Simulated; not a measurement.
# hypothetical MgCo3B: parallel and opposed starts

Aim: find out whether hypothetical MgCo3B carries moments, and which collinear order costs least.

Calculated with an electronic-structure code; PBE; plane-wave spin-polarised DFT, collinear, default PAW files, relaxation of atoms and cell.

Report form: the programs' logs are mostly left out.

## (1) Set-up

It takes space group Pm-3m (No. 221, cubic). The conventional cell has a = 3.777 Å, b = 3.777 Å, c = 3.777 Å, α = 90.00°, β = 90.00°, γ = 90.00°. Nearest to Mg lie 12 Co at 2.67 Å. Co has 2 B at 1.89 Å and 4 Mg at 2.67 Å and 8 Co at 2.67 Å nearest. Nearest to B lie 6 Co at 1.89 Å. invented: MgCo3C (Pm-3m) with B for C. Farther neighbours are not listed.

## (2) Coarse relaxation

Cell and atoms are relaxed together, until forces and stress fall under their thresholds.

input.yaml reads:

```yaml
crystal:
  lattice:
    - [3.776899, 0.0, 0.0]
    - [0.0, 3.776899, 0.0]
    - [0.0, 0.0, 3.776899]
  atoms:
    - { symbol: Mg, position: [0.0, 0.0, 0.0] }
    - { symbol: Co, position: [0.0, 0.5, 0.5], spin: 2.0 }
    - { symbol: Co, position: [0.5, 0.0, 0.5], spin: 2.0 }
    - { symbol: Co, position: [0.5, 0.5, 0.0], spin: 2.0 }
    - { symbol: B, position: [0.5, 0.5, 0.5] }
magnetization:
  spin_polarized: true
kpoints:
  mp_grid: { grid: [6, 6, 6] }
hamiltonian:
  xc: pbe
scf:
  occupations: { method: fermi_dirac, width: 0.1 }
  lower_state_search: "off"
relax:
  adjacent_minimum: "off"
  f_tol: 0.05
  max_steps: 40
  cell: { stress_tol: 0.5 }
```

Command:

```console
$ dft run input.yaml --threads 2 --pin off --max-ram 5120MiB --backend cpu --events-out ev --progress --plain --runs-dir out
```

Run time: 10 s. Hardware: 2 threads of Arm Neoverse V2, shared host; peak memory 0.37 GiB; 20 s of CPU time.

Step by step:

| step | energy less that of the first step (eV) | largest force component (eV/Å) | pressure (GPa) | volume (Å³) |
| --- | --- | --- | --- | --- |
| 1 | 0.0000 | 0.0000 | 9.17 | 53.88 |
| 2 | -0.0540 | 0.0000 | 4.49 | 55.18 |
| 3 | -0.0720 | 0.0000 | 0.31 | 56.50 |
| 4* | -0.0754 | 0.0000 | 0.42 | 56.50 |

Relaxation steps marked * repeat the geometry before them on a plane-wave basis chosen anew for their cell, so energy and pressure can jump there.

Forces are held to the 48 operations that the run works with; a distortion that breaks them can't arise in this run.

| conventional cell, symmetrised | before | after | change |
| --- | --- | --- | --- |
| a (Å) | 3.777 | 3.837 | +1.6 % |
| b (Å) | 3.777 | 3.837 | +1.6 % |
| c (Å) | 3.777 | 3.837 | +1.6 % |
| volume (Å³/atom) | 10.78 | 11.30 | +4.9 % |

Final coordinates:

```xyz
5
Lattice="3.8371 0.0000 0.0000 0.0000 3.8371 0.0000 0.0000 0.0000 3.8371" Properties=species:S:1:pos:R:3 pbc="T T T"
Mg    0.0000    0.0000    0.0000
Co    0.0000    1.9186    1.9186
Co    1.9186    0.0000    1.9186
Co    1.9186    1.9186    0.0000
B     1.9186    1.9186    1.9186
```

The relaxation ends with a pressure of 0.42 GPa.

## (3) Relaxing the structure

This relaxation starts from the cell in which the run before ended, with a plane-wave basis chosen for that cell.

input.yaml, the sections that differ from step 2:

```yaml
crystal:
  lattice:
    - [3.83711159, 0.0, 0.0]
    - [0.0, 3.83711159, 0.0]
    - [0.0, 0.0, 3.83711159]
  atoms:
    - { symbol: Mg, position: [0.0, 0.0, 0.0] }
    - { symbol: Co, position: [0.0, 0.5, 0.5], spin: 2.0 }
    - { symbol: Co, position: [0.5, 0.0, 0.5], spin: 2.0 }
    - { symbol: Co, position: [0.5, 0.5, 0.0], spin: 2.0 }
    - { symbol: B, position: [0.5, 0.5, 0.5] }
kpoints:
  mp_grid: { grid: [10, 10, 10] }
relax:
  adjacent_minimum: "off"
  f_tol: 0.01
  max_steps: 60
  cell: {}
# magnetization, hamiltonian, scf: as in step 2
```

Run time: 26 s. Hardware: 2 threads; peak memory 0.47 GiB.

Little changed from the start: no atom moved by 0.005 Å and no cell edge by 0.1 %.

## (4) Start 1: ferro +++

The first start has every moment pointing the same way.

input.yaml, the sections that differ from step 3:

```yaml
crystal:
  lattice:
    - [3.8406775, 0.0, 0.0]
    - [0.0, 3.8406775, 0.0]
    - [0.0, 0.0, 3.8406775]
  atoms:
    - { symbol: Mg, position: [0.0, 0.0, 0.0] }
    - { symbol: Co, position: [0.0, 0.5, 0.5], spin: 2.0 }
    - { symbol: Co, position: [0.5, 0.0, 0.5], spin: 2.0 }
    - { symbol: Co, position: [0.5, 0.5, 0.0], spin: 2.0 }
    - { symbol: B, position: [0.5, 0.5, 0.5] }
checkpoint:
  write: ground.run
  compress: false
  write_wavefunctions: false
  write_every: 100000
# magnetization, kpoints, hamiltonian, scf: as in step 3
# relax: removed
```

Wall time 11 s (2 threads); peak memory 0.44 GiB.

Site moment by atom:

| atom | site moment (μB) |
| --- | --- |
| Mg1 | -0.041 |
| Co2 | 0.727 |
| Co3 | 0.727 |
| Co4 | 0.727 |
| B5 | -0.065 |

The run ends ferromagnetic, with moments up to 0.727 μB.

## (5) Order 2, typed as antiferro q=(0,1/2,1/2) +−+−+−

Wavevectors q are in fractions of the reciprocal vectors of the first cell as typed.

Now an order with opposed moments, at the same cutoff and smearing.

The cell is doubled to 10 atoms to hold this order.

input.yaml, the sections that differ from step 4:

```yaml
crystal:
  lattice:
    - [3.8406775, 0.0, 0.0]
    - [0.0, 7.681355, 0.0]
    - [0.0, 3.8406775, 3.8406775]
  atoms:
    - { symbol: Mg, position: [0.0, 0.0, 0.0] }
    - { symbol: Mg, position: [0.0, 0.5, 0.0] }
    - { symbol: Co, position: [0.0, 0.0, 0.5], spin: 2.0 }
    - { symbol: Co, position: [0.0, 0.5, 0.5], spin: -2.0 }
    - { symbol: Co, position: [0.5, 0.75, 0.5], spin: 2.0 }
    - { symbol: Co, position: [0.5, 0.25, 0.5], spin: -2.0 }
    - { symbol: Co, position: [0.5, 0.25, 0.0], spin: 2.0 }
    - { symbol: Co, position: [0.5, 0.75, 0.0], spin: -2.0 }
    - { symbol: B, position: [0.5, 0.0, 0.5] }
    - { symbol: B, position: [0.5, 0.5, 0.5] }
kpoints:
  mp_grid: { grid: [10, 5, 10] }
# magnetization, hamiltonian, scf, checkpoint: as in step 4
```

Run time: 2.4 min. Hardware: 2 threads; peak memory 1.2 GiB; 4.9 min of CPU time.

Site moment by atom:

| atom | site moment (μB) |
| --- | --- |
| Mg1 | 0.000 |
| Mg2 | 0.000 |
| Co3 | 0.743 |
| Co4 | -0.743 |
| Co5 | 0.000 |
| Co6 | 0.000 |
| Co7 | 0.000 |
| Co8 | 0.000 |
| B9 | -0.010 |
| B10 | 0.010 |

The run ends antiferromagnetic, with moments up to 0.743 μB; some typed moments fell under 0.15 μB, 16.7 meV an atom above the first run in free energy.

## (6) Run 3 (antiferro q=(1/2,1/2,1/2) +−+−+−)

The density is converged from the given moments; the state reached depends on that start.

The cell is doubled to 10 atoms to hold this order.

This run holds the same structure in another cell (a 3.841 → 7.681 Å, b 7.681 → 5.432 Å, α 45.0 → 60.0°, β 90.0 → 45.0°, γ 90.0 → 45.0°).

input.yaml, the sections that differ from step 5:

```yaml
crystal:
  lattice:
    - [7.681355, 0.0, 0.0]
    - [3.8406775, 3.8406775, 0.0]
    - [3.8406775, 0.0, 3.8406775]
  atoms:
    - { symbol: Mg, position: [0.0, 0.0, 0.0] }
    - { symbol: Mg, position: [0.5, 0.0, 0.0] }
    - { symbol: Co, position: [0.5, 0.5, 0.5], spin: 2.0 }
    - { symbol: Co, position: [0.0, 0.5, 0.5], spin: -2.0 }
    - { symbol: Co, position: [0.0, 0.0, 0.5], spin: 2.0 }
    - { symbol: Co, position: [0.5, 0.0, 0.5], spin: -2.0 }
    - { symbol: Co, position: [0.0, 0.5, 0.0], spin: 2.0 }
    - { symbol: Co, position: [0.5, 0.5, 0.0], spin: -2.0 }
    - { symbol: B, position: [0.75, 0.5, 0.5] }
    - { symbol: B, position: [0.25, 0.5, 0.5] }
kpoints:
  mp_grid: { grid: [5, 10, 10] }
# magnetization, hamiltonian, scf, checkpoint: as in step 5
```

Wall time 40 s (2 threads); peak memory 0.9 GiB; 80 s of CPU time.

The site moment vanishes on all atoms.

The run ends non-magnetic by the rule used here (no moment over 0.15 μB; the largest is 0.000), 19.7 meV an atom above the first run in free energy.

## (7) Run 4 (antiferro q=(0,0,1/2) +−+−+−)

A self-consistent run from these starting moments shows which magnetic state they lead to.

This order needs a doubled cell of 10 atoms.

This run holds the same structure in another cell (a 7.681 → 3.841 Å, b 5.432 → 3.841 Å, c 5.432 → 7.681 Å, α 60.0 → 90.0°, β 45.0 → 90.0°, γ 45.0 → 90.0°).

input.yaml, the sections that differ from step 6:

```yaml
crystal:
  lattice:
    - [3.8406775, 0.0, 0.0]
    - [0.0, 3.8406775, 0.0]
    - [0.0, 0.0, 7.681355]
  atoms:
    - { symbol: Mg, position: [0.0, 0.0, 0.0] }
    - { symbol: Mg, position: [0.0, 0.0, 0.5] }
    - { symbol: Co, position: [0.0, 0.5, 0.25], spin: 2.0 }
    - { symbol: Co, position: [0.0, 0.5, 0.75], spin: -2.0 }
    - { symbol: Co, position: [0.5, 0.0, 0.25], spin: 2.0 }
    - { symbol: Co, position: [0.5, 0.0, 0.75], spin: -2.0 }
    - { symbol: Co, position: [0.5, 0.5, 0.0], spin: 2.0 }
    - { symbol: Co, position: [0.5, 0.5, 0.5], spin: -2.0 }
    - { symbol: B, position: [0.5, 0.5, 0.25] }
    - { symbol: B, position: [0.5, 0.5, 0.75] }
kpoints:
  mp_grid: { grid: [10, 10, 5] }
# magnetization, hamiltonian, scf, checkpoint: as in step 6
```

Wall time 64 s (2 threads); peak memory 0.85 GiB; 2.1 min of CPU time.

The run ends antiferromagnetic, with moments up to 0.533 μB, 16.5 meV an atom above the first run in free energy.

## (8) Energies of the orders

Lowest of the starts tried; no proof of the ground state; «order kept» is no where a typed moment turned over or fell under 0.15 μB. Ranking, by row:

| typed order | final state | order kept | energy over the lowest (meV an atom) | energy (meV a magnetic atom) | largest moment (μB) | net moment (μB a cell) | atoms |
| --- | --- | --- | --- | --- | --- | --- | --- |
| ferro +++ | ferromagnetic | yes | 0 | 0 | 0.727 | 2.024 | 5 |
| antiferro q=(0,0,1/2) +-+-+- | antiferromagnetic | yes | 16.54 | 27.56 | 0.533 | 0 | 10 |
| antiferro q=(0,1/2,1/2) +-+-+- | antiferromagnetic | no | 16.66 | 27.76 | 0.743 | 0 | 10 |
| antiferro q=(1/2,1/2,1/2) +-+-+- | non-magnetic | no | 19.67 | 32.78 | 0 | 0 | 10 |

## (9) What came out

- lowest state found: ferromagnetic (typed ferro +++)
- largest site moment in that state: 0.727 μB
- net moment a cell in that state: 2.02 μB
- next state: antiferromagnetic, 27.6 meV a magnetic atom higher

What this shows: Of the runs that finished, the ferromagnetic state from the start «ferro +++» lies lowest, with moments up to 0.727 μB, 28 meV a magnetic atom below the next, an antiferromagnetic state. 2 of 4 starts lost or turned typed moments, so their energies belong to the state reached, not the one typed. These are free energies at a smearing of 0.1 eV. Over both relaxations the volume changed by +5.2 %. The shortest Co–Co distance went from 2.67 to 2.72 Å.

**Limits.** Only free energies at a smearing of 0.1 eV are compared; with states at the Fermi level the differences shift at zero width. Only the starts of this study were tried, which is no proof of the ground state: further patterns and wavevectors are not in the ranking. The program's own search for lower states was off in the run that this rests on. The compound is invented; its stability against other structures was not tested.

[Logs and program files are shortened in this print: banners, set-up blocks, solver, clock and traceback lines can be left out without a mark of their own.]

[Logs are printed without paths, hosts, clocks, repeated set-up lines and the standing remarks that a program may print on its own settings, such as how far it seeks lower states.]

[Hosts, paths, dates, database ids (printed as entryN), source tags and the programs' standing remarks are cut or masked in the printed files.]

[Where a cell is said to come from a database of computed structures, the database is the Materials Project.]
